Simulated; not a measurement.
# Polarisability and absorbance of two-dimensional WSeS (model structure), part 2 of 2

A sheet has no bulk dielectric constant, so the results for WSeS (model structure) are given per area. The cell was made here by substitution or stacking, whether or not such a phase is known.

DFT, PBE, plane-wave PAW, default files, scalar-relativistic, independent-particle optical response without local fields.

So far: Starting point; Relaxation.

### 3. Ground state and bands

The self-consistent density comes first; it also tells whether there is a gap, which decides the occupations and the need for a Drude term.

This step: DFT, PBE, plane-wave PAW, default files, scalar-relativistic, ground state.

Contents of input.yaml:

```yaml
crystal:
  lattice:
    - [3.252950446, 2.8e-09, 0.0]
    - [-1.6264752255, 2.8171377221, 0.0]
    - [0.0, 0.0, 30.3348948149]
  atoms:
    - { symbol: W, position: [0.0, 0.0, 0.3194617807] }
    - { symbol: Se, position: [0.6666666667, 0.3333333333, 0.2630160237] }
    - { symbol: S, position: [0.6666666667, 0.3333333333, 0.3701275345] }
  periodic: [true, true, false]
kpoints:
  mp_grid: { grid: [9, 9, 1] }
  band_path:
    path:
      - [0.0, 0.0, 0.0]
      - [0.5, 0.0, 0.0]
      - [0.33333333, 0.33333333, 0.0]
      - [0.0, 0.0, 0.0]
    npoints: 20
scf:
  occupations: { method: fermi_dirac, width: 0.05 }
  n_extra_bands: 7
hamiltonian:
  xc: pbe
  pseudopotentials: { kind: paw }
output:
  forces: true
  stress: true
  populations: true
  write_bands: true
  write_density: true
  write_potential: true
  elf: true
  volumetric_format: npy
```

Started as:

```
$ dft run input.yaml --threads 4 --pin off --max-ram 8192MiB --backend cpu --events-out ev --progress --plain --runs-dir out
```

Numbers of over 12 decimals in the logs are rounded to 6 here.

Log:

```text
[...]
Crystal: 3 atoms, lattice volume = 277.989 Å³
Basis set: ecut = 420 eV, 5537 PW (Γ), exchange–correlation on 48×48×432 points (8 copies of the dense FFT grid, shifted against one another)
Bands: 25, of which v1, the nominal top of the filled ones, is band 18 counted from 1 (17 counted from 0)
Symmetry: 6 space group operations
[...]
k-points: 12 of 81 (time reversal used)
[...]
SCF iter   1: F=—  HF=-16758.018270 eV  |F-HF|=—  |Δ(HF+E_count)|=         —  Δρ=2.64e-3  dr2=1.06e-1  ethr=1.77e-3  ⟨swp⟩=15.3  Hψ=2530  notcnv=0  defer=1
[...]
SCF iter   9: F=-16758.018208 eV  HF=-16758.018208 eV  |F-HF|=3.65e-9  |Δ(HF+E_count)|=   1.06e-7  Δρ=2.20e-6  dr2=4.32e-8  ethr=2.78e-10  ⟨swp⟩=28.1  Hψ=3280  notcnv=0
SCF 1 converged in 9 iterations: F = -16758.018208 eV  dr2 = 4.32e-8
[...]
NSCF: frozen V_eff on 61 k-points
WARN: The input density's exchange-correlation potential varies sharply where the density is thin. Do not read a vacuum level from v_tot or v_xc, or from such a field of the output density. On a cell that repeats whose density bears no net charge and no dipole along the vacuum's axis use v_es (v_loc + v_h of the components); under efield.dipole_correction with no amplitude use v_es + v_field, which holds any external [...]
SCF converged after 9 iterations
Free energy (F): -16758.018208 eV
[...]
Internal energy: -16758.018208 eV  (E = F + TS)
E sigma→0 (E₀):  -16758.018208 eV
Fermi energy:    -4.574390 eV
[...]
--- Forces (eV/Å), atoms counted from 1 ---
  atom   1  W      0.00000000     0.00000000     0.00936607
  atom   2  Se    -0.00000000    -0.00000000    -0.00595050
  atom   3  S     -0.00000000     0.00000000    -0.00340111
  max |Σ_I F_I| component: 1.45e-5 eV/Å
--- 2D stress c σ (N/m, compression-positive) ---
       -0.014920       0.000000       0.000000
        0.000000      -0.014920       0.000000
        0.000000       0.000000       0.000000
  P = ½ c Tr σ = -0.0149 N/m
--- Band table (eV; the first three rows and the last of 12) ---
  k-point 0: bands = [... 14 lower, -7.6245, -6.6989, -6.6989, -5.4824, -2.5235, -2.5235, -2.2879, -2.2879, ... 3 higher]
  k-point 1: bands = [... 14 lower, -7.9371, -6.9412, -6.7254, -5.5780, -2.9076, -2.6823, -2.5292, -2.1598, ... 3 higher]
  k-point 2: bands = [... 14 lower, -7.9329, -7.1101, -7.0225, -6.0567, -3.3714, -2.8751, -2.5007, -1.5538, ... 3 higher]
  k-point 11: bands = [... 14 lower, -9.2044, -8.6564, -7.7317, -5.4256, -3.7313, -2.3203, -1.6799, -0.2503, ... 3 higher]
  the weakly bound empty levels are not read free of the cell's end (no_gap_told)
--- Löwdin populations: 3 sites ---
  site symbol       q [e]
     0      W     13.5569
     1     Se     16.0903
     2      S      6.1284
  spilling = 0.006233 (of n_electrons = 36.000000)
```

It took 6.5 s on 4 threads of Intel Xeon Platinum 8375C at 2.90GHz (Ice Lake), shared host; peak memory 0.74 GiB.

In the SCF lines HF is the Harris–Foulkes energy and dr2 the Hartree energy of the density residual, in eV; the loop may stop once dr2 is under the threshold and the program's other checks hold. Hψ counts applications of the Hamiltonian.

Read-outs, printed or worked out from the files:

| Item | Value |
| --- | --- |
| free energy | -16758.0182 eV |
| Fermi energy | -4.574 eV |
| gap by band count | 1.694 eV |
| electrons | 36 |
| symmetry operations | 6 |
| gap on the path | 1.694 eV |
| least direct gap on the path | 1.694 eV |

There is a gap, 1.69 eV on the path, so no carriers' term is needed. The cell is left with forces up to 0.01 eV/Å after its relaxation.

Electronic bands along the path, in eV, zero at the Fermi level; v1 is the highest filled band, c1 the lowest empty one:

```csv
point,v4,v3,v2,v1,c1,c2,c3,c4
Γ,-3.05,-2.12,-2.12,-0.91,2.05,2.05,2.29,2.29
halfway,-3.44,-2.55,-2.46,-1.64,1.21,1.64,2.21,3.16
M,-4.04,-2.96,-1.88,-1.74,1.76,2.10,2.97,3.69
halfway,-4.18,-3.54,-2.96,-1.21,1.46,2.38,2.78,3.59
K,-4.63,-4.08,-3.16,-0.85,0.84,2.25,2.89,4.32
halfway,-4.12,-2.92,-2.27,-1.55,0.97,1.72,2.04,3.51
Γ,-3.05,-2.12,-2.12,-0.91,2.05,2.05,2.29,2.29
```

Electrostatic potential energy in the ca plane at fractional y = 0.333, with atoms of Se and S within 0.2 Å of it. With pseudopotentials it is smooth inside the atoms' cores, unlike the true potential.

Ten even steps from '0' (-32 eV) to '9' (0 eV), each cell a mean:
```
99999999999999999742246767752258999999999999
99999999999999998524424787600016999999999999
99999999999999998435633788500005999999999999
99999999999999998523424787610016999999999999
99999999999999999853347766753468999999999999
99999999999999999987777544678899999999999999
99999999999999999998886423578999999999999999
99999999999999999987777544678889999999999999
```
Atoms in or near the plane, at fractional coordinates: Se at (0.26, 0.67), S at (0.37, 0.67).

ELF in the ca plane at fractional y = 0.333, with atoms of Se and S within 0.2 Å of it. It is the smooth field of the valence electrons, not physical close to the nuclei.

Ten even steps from '0' (0.00) to '9' (0.94), each cell a mean:
```
00000000013688877752237888886310000000000000
00000000136899745763247647998631000000000000
00000000136899623653257304999741000000000000
00000000135899755763247757998631000000000000
00000000013578877742236888875310000000000000
00000000000123455422222454321000000000000000
00000000000000122212321221000000000000000000
00000000000134555422223555431000000000000000
```
Atoms in or near the plane, at fractional coordinates: Se at (0.26, 0.67), S at (0.37, 0.67).

### 4. Spectrum

The spectrum is a sum over vertical transitions between filled and empty bands at the fixed density, so many empty bands are needed.

This step: DFT, PBE, plane-wave PAW, default files, scalar-relativistic, independent-particle optical response without local fields.

input.yaml, the sections that differ from step 3:

```yaml
kpoints:
  mp_grid: { grid: [9, 9, 1] }
scf:
  occupations: { method: fixed }
output:
  optics:
    e_range: [0, 12]
    de: 0.05
    sigma: 0.05
    nscf_kmesh: { grid: [18, 18, 1] }
    bands: { spectra_wanted_up_to: 12 }
# crystal, hamiltonian: as in step 3
```

Log:

```text
[...]
Crystal: 3 atoms, lattice volume = 277.989 Å³
Basis set: ecut = 420 eV, 5537 PW (Γ)
Bands: 22, of which v1, the nominal top of the filled ones, is band 18 counted from 1 (17 counted from 0)
Symmetry: 6 space group operations
[...]
k-points: 12 of 81 (time reversal used)
[...]
SCF iter   1: F=—  HF=-16758.018070 eV  |F-HF|=—  |Δ(HF+E_count)|=         —  Δρ=2.66e-3  dr2=1.08e-1  ethr=1.77e-3  ⟨swp⟩=7.2  Hψ=1444  notcnv=0  defer=20
[...]
SCF iter  12: F=-16758.018182 eV  HF=-16758.018182 eV  |F-HF|=3.27e-11  |Δ(HF+E_count)|=  1.20e-10  Δρ=1.51e-8  dr2=2.94e-12  ethr=1.00e-12  ⟨swp⟩=10.4  Hψ=1542  notcnv=0
SCF 1 converged in 12 iterations: F = -16758.018182 eV  dr2 = 2.94e-12
[...]
output.optics: what the bands over the 53 summed would add to eps1, eps2 and the energy-loss function is held between a lower and an upper bound (8 Lanczos steps). eps1, eps2 and their loss function (loss_summed_bands) are given on every row as the summed bands alone make them. Along an axis, on a row where the two bounds hold the loss function to about 1 % of the greater of itself and 0.5 % of |1/eps|, its cell (loss_completed) is given, with the completed eps1 and eps2 that it is formed of (a cell that is left empty reads nan in the table and null in the record). The two bounds hold it so along every axis on all 241 rows up to 12.000 eV. [rest of the remark cut]
SCF converged after 12 iterations
Free energy (F): -16758.018182 eV
[...]
Internal energy: -16758.018182 eV  (E = F + TS)
E sigma→0 (E₀):  -16758.018182 eV
Fermi energy:    -5.425240 eV
[...]
--- Band table (eV; the first three rows and the last of 12) ---
  k-point 0: bands = [... 14 lower, -7.6242, -6.6985, -6.6985, -5.4820, -2.5231, -2.5231, -2.2875, -2.2875]
  k-point 1: bands = [... 14 lower, -7.9368, -6.9409, -6.7251, -5.5776, -2.9072, -2.6819, -2.5289, -2.1595]
  k-point 2: bands = [... 14 lower, -7.9325, -7.1098, -7.0222, -6.0563, -3.3710, -2.8747, -2.5003, -1.5534]
  k-point 11: bands = [... 14 lower, -9.2040, -8.6561, -7.7314, -5.4252, -3.7310, -2.3200, -1.6796, -0.2499]
```

Elapsed: 40 s, on 4 threads; peak memory 1.4 GiB; 2.5 min of CPU time.

This step gave:

```
static polarisability along x                         : 7.146 Å
onset (0.5 % absorbance, or the direct gap if higher) : 1.694 eV
strongest absorbance peak                             : 3.047 eV
peak absorbance                                       : 24.38 %
least direct gap on the mesh                          : 1.694 eV
bands summed                                          : 53
spectra valid up to                                   : 16.18 eV
program's estimate of the k-sum error in Im epsilon   : 0.06 %
electrons in the f-sum                                : 21.57
```

The absorbance of the free sheet, E ∥ x or y has structure finer than the step of the table below, so its rows give means over 0.5 eV, whole bins alone (the curve runs from 0 to 12 eV). Peaks (eV: height): 2.55: 19.3, 3.05: 24.4, 3.50: 18.2, 4.05: 21.4, 5.40: 19.0, 6.40: 19.8, 7.05: 20.3.

Absorbance of the free sheet, E ∥ x or y against photon energy; means over each step:

photon energy (eV), absorbance of the free sheet, E ∥ x or y (%) and a bar:
```
      1.0        0.0 
      1.5        0.5 #
      2.0        4.3 #######
      2.5       11.7 ###################
      3.0       17.2 ############################
      3.5       14.6 ########################
      4.0       18.6 ##############################
      4.5       16.5 ###########################
      5.0       13.7 ######################
      5.5       16.6 ###########################
      6.0       14.8 ########################
      6.5       16.4 ##########################
      7.0       14.9 ########################
      7.5        8.5 ##############
      8.0       10.5 #################
      8.5        9.1 ###############
      9.0       10.0 ################
      9.5       11.5 ###################
     10.0       12.2 ####################
     10.5       13.1 #####################
     11.0       13.8 ######################
     11.5       11.7 ###################
```

The Im polarisability per area, E ∥ x or y has structure finer than the step of the table below, so its rows give means over 0.5 eV, whole bins alone (the curve runs from 0 to 12 eV). Peaks (eV: height): 2.55: 15.1, 3.05: 17.1, 4.05: 10.8, 5.40: 6.90, 6.40: 6.15, 7.05: 5.81.

Im polarisability per area, E ∥ x or y against photon energy; means over each step:

```csv
photon energy (eV),"Im polarisability per area, E ∥ x or y (Å)"
1.0,0
1.5,0.491
2.0,3.57
2.5,8.61
3.0,11.1
3.5,7.83
4.0,9.14
4.5,6.97
5.0,5.02
5.5,5.78
6.0,4.60
6.5,4.83
7.0,4.02
7.5,1.95
8.0,2.30
8.5,1.86
9.0,1.95
9.5,2.16
10.0,2.20
10.5,2.28
11.0,2.32
11.5,1.83
```

The Re polarisability per area, E ∥ x or y by photon energy:

```csv
photon energy (eV),"Re polarisability per area, E ∥ x or y (Å)"
0.00,7.15
0.25,7.19
0.50,7.32
0.75,7.55
1.00,7.93
1.25,8.55
1.50,9.76
1.75,11.7
2.00,9.79
2.25,11.0
2.50,18.2
2.75,6.32
3.00,9.93
3.25,2.21
3.50,0.816
3.75,4.26
4.00,2.14
4.25,-0.943
4.50,-1.13
4.75,-1.50
5.00,0.426
5.25,0.249
5.50,-1.05
5.75,-1.12
6.00,-1.35
6.25,-0.00922
6.50,-2.65
6.75,-1.88
7.00,-0.965
7.25,-3.44
7.50,-1.22
7.75,-1.37
8.00,-0.986
8.25,-1.33
8.50,-1.03
8.75,-0.739
9.00,-0.432
9.25,-0.634
9.50,-0.723
9.75,-0.638
10.00,-0.831
10.25,-0.760
10.50,-0.729
10.75,-0.878
11.00,-1.56
11.25,-1.41
11.50,-1.35
11.75,-1.46
12.00,-1.41
```

### 5. Static response with local fields

A static field by perturbation theory: the induced potential is included, and the Born charges come with it.

This step: DFT, PBE, plane-wave PAW, default files, scalar-relativistic, static field response by perturbation theory with local fields.

Changes to input.yaml since step 4:

```diff
@@ -17,8 +17,2 @@
   pseudopotentials: { kind: paw }
-output:
-  optics:
-    e_range: [0, 12]
-    de: 0.05
-    sigma: 0.05
-    nscf_kmesh: { grid: [18, 18, 1] }
-    bands: { spectra_wanted_up_to: 12 }
+dielectric: {}
```

Log:

```text
[...]
Crystal: 3 atoms, lattice volume = 277.989 Å³
Basis set: ecut = 420 eV, 5537 PW (Γ), exchange–correlation on 48×48×432 points (8 copies of the dense FFT grid, shifted against one another)
Bands: 22, of which v1, the nominal top of the filled ones, is band 18 counted from 1 (17 counted from 0)
Symmetry: 6 space group operations
k-points: 25 of 81 (irreducible under 2 space group operations, time reversal used)
[...]
SCF iter   1: F=—  HF=-16758.017864 eV  |F-HF|=—  |Δ(HF+E_count)|=         —  Δρ=2.66e-3  dr2=1.08e-1  ethr=1.77e-3  ⟨swp⟩=7.3  Hψ=3026  notcnv=0  defer=44
[...]
SCF iter  11: F=-16758.018208 eV  HF=-16758.018208 eV  |F-HF|=7.64e-11  |Δ(HF+E_count)|=  5.71e-10  Δρ=7.13e-8  dr2=4.95e-11  ethr=1.00e-12  ⟨swp⟩=12.6  Hψ=3108  notcnv=0
SCF 1 converged in 11 iterations: F = -16758.018208 eV  dr2 = 4.95e-11
[...]
DFPT response loops at Γ: preconditioner auto → none (the input reference at scf.mixing.eps_inf says where Resta's filter doesn't serve); β = 0.50; Broyden in place of MSR1
── the response to a field inside a basis, on 12×12×1 k-points: an SCF that follows is theirs, and a resumed run solves both again ──
Bands: 19, of which v1, the nominal top of the filled ones, is band 18 counted from 1 (17 counted from 0)
k-points: 42
[...]
Eigensolver: Dense (42 Hₖ)
SCF iter   1: F=—  HF=-16758.008907 eV  |F-HF|=—  |Δ(HF+E_count)|=         —  Δρ=9.12e-5  dr2=5.06e-6  ethr=1.00e-1
[...]
SCF iter   4: F=-16758.008912 eV  HF=-16758.008912 eV  |F-HF|=3.49e-8  |Δ(HF+E_count)|=   1.54e-7  Δρ=2.56e-6  dr2=5.02e-8  ethr=3.70e-9
SCF 1 converged in 4 iterations: F = -16758.008912 eV  dr2 = 5.02e-8
[...]
SCF converged after 11 iterations
Free energy (F): -16758.018208 eV
[...]
Internal energy: -16758.018208 eV  (E = F + TS)
E sigma→0 (E₀):  -16758.018208 eV
Fermi energy:    -5.425399 eV
[...]
--- Band table (eV; the first three rows and the last of 25) ---
  k-point 0: bands = [... 14 lower, -7.6244, -6.6987, -6.6987, -5.4822, -2.5233, -2.5233, -2.2877, -2.2877]
  k-point 1: bands = [... 14 lower, -7.9369, -6.9410, -6.7253, -5.5778, -2.9074, -2.6821, -2.5291, -2.1596]
  k-point 2: bands = [... 14 lower, -7.9326, -7.1099, -7.0224, -6.0565, -3.3712, -2.8749, -2.5005, -1.5536]
  k-point 24: bands = [... 14 lower, -8.8777, -8.1913, -7.1206, -6.0725, -3.3657, -2.5760, -2.2435, -0.7816]
--- Dielectric response (ions clamped): 3 representative field directions + reference, inside a basis on a mesh of 144 k-points (Σ response iterations 21) ---
  ε∞ (high-frequency dielectric tensor):
        3.827561     0.000000     0.000000
        0.000000     3.827561    -0.000000
        0.000000    -0.000000     1.175823
  α∞ (the layer's polarisability for a field applied outside it; Å, Gaussian; ε∞ is over the cell's 30.335 Å):
        6.825660     0.000000     0.000000
        0.000000     6.825660    -0.000000
        0.000000    -0.000000     0.424431
  Born effective charges Z* (e; rows j = field, columns β = displacement):
    site 0:
        -0.84738    0.00000   -0.00000
        -0.00000   -0.84738   -0.00000
        -0.00000    0.00000   -0.05965
    site 1:
         0.69308   -0.00000    0.00000
         0.00000    0.69308    0.00000
         0.00000   -0.00000    0.03766
    site 2:
         0.15430   -0.00000    0.00000
         0.00000    0.15430    0.00000
         0.00000    0.00000    0.02200
  Z* charge neutrality: 9.635e-4 e pre-enforcement
  solved inside a basis spanned on kpoints, on 12×12×1 k-points transformed towards the longest dipole: ε∞ is read to err by 1.0e-2, Z* by 1.7e-2 e (field_mesh: kpoints solves on kpoints); Z* is corrected for what the basis lacks
```

The job ended after 44 s (4 threads; peak memory 1.3 GiB; 2.6 min of CPU time).

Read-outs, printed or worked out from the files:

| Quantity | Value |
| --- | --- |
| static polarisability along x | 6.826 Å |

Polarisability per area with local fields (Å):

```
6.83 0.00 0.00
0.00 6.83 0.00
0.00 0.00 0.42
```

Diagonal elements. Born, by row:

```csv
atom,Z*xx (e),Z*yy (e),Z*zz (e)
W1,-0.847,-0.847,-0.06
Se2,0.693,0.693,0.038
S3,0.154,0.154,0.022
```

The principal values of the polarisability per area with local fields are 0.42, 6.83 and 6.83 Å.

### 6. Summary of results

| Property | Result |
| --- | --- |
| gap on the path | 1.69 eV |
| least direct gap on the path | 1.69 eV |
| static polarisability along x | 7.15 Å |
| onset (0.5 % absorbance, or the direct gap if higher) | 1.69 eV |
| strongest absorbance peak | 3.05 eV |
| peak absorbance | 24.4 % |
| static polarisability along x (static response with local fields) | 6.83 Å |

**Reading.** At this level (PBE, independent particles) the WSeS sheet has a static in-plane polarisability of 7.15 Å (6.83 Å with local fields) and absorbs 4.4 % of green light at normal incidence. The gap on the path is direct, 1.69 eV. Lines 0.05 eV wide carry a tail of absorption under the direct gap, past the threshold already at 1.65 eV. In the base run the highest peak of the absorbance is 24.4 % of normally incident light, at 3.05 eV (E ∥ x, up to 12 eV). With local fields and the functional's kernel the static response is 6.83 against 7.15 for independent particles (-4 %). In the base spectrum excitons and phonon-assisted transitions are missing, and so are local fields; PBE gaps are as a rule too small, which pulls the onset down and the polarisability up. In the base run ε includes the program's bounded estimate of what the bands above those summed add. Spin-orbit coupling is left out although heavy atoms are present. In the base run the cell is 30.3 Å high, and the in-plane polarisability is (ε − 1) times that height over 4π; a run in another cell uses its own height.

[Logs are printed without paths, hosts, clocks, repeated set-up lines and the standing remarks that a program may print on its own settings, such as how far it seeks lower states.]

[Hosts, paths, dates, database ids (printed as entryN), source tags and the programs' standing remarks are cut or masked in the printed files.]
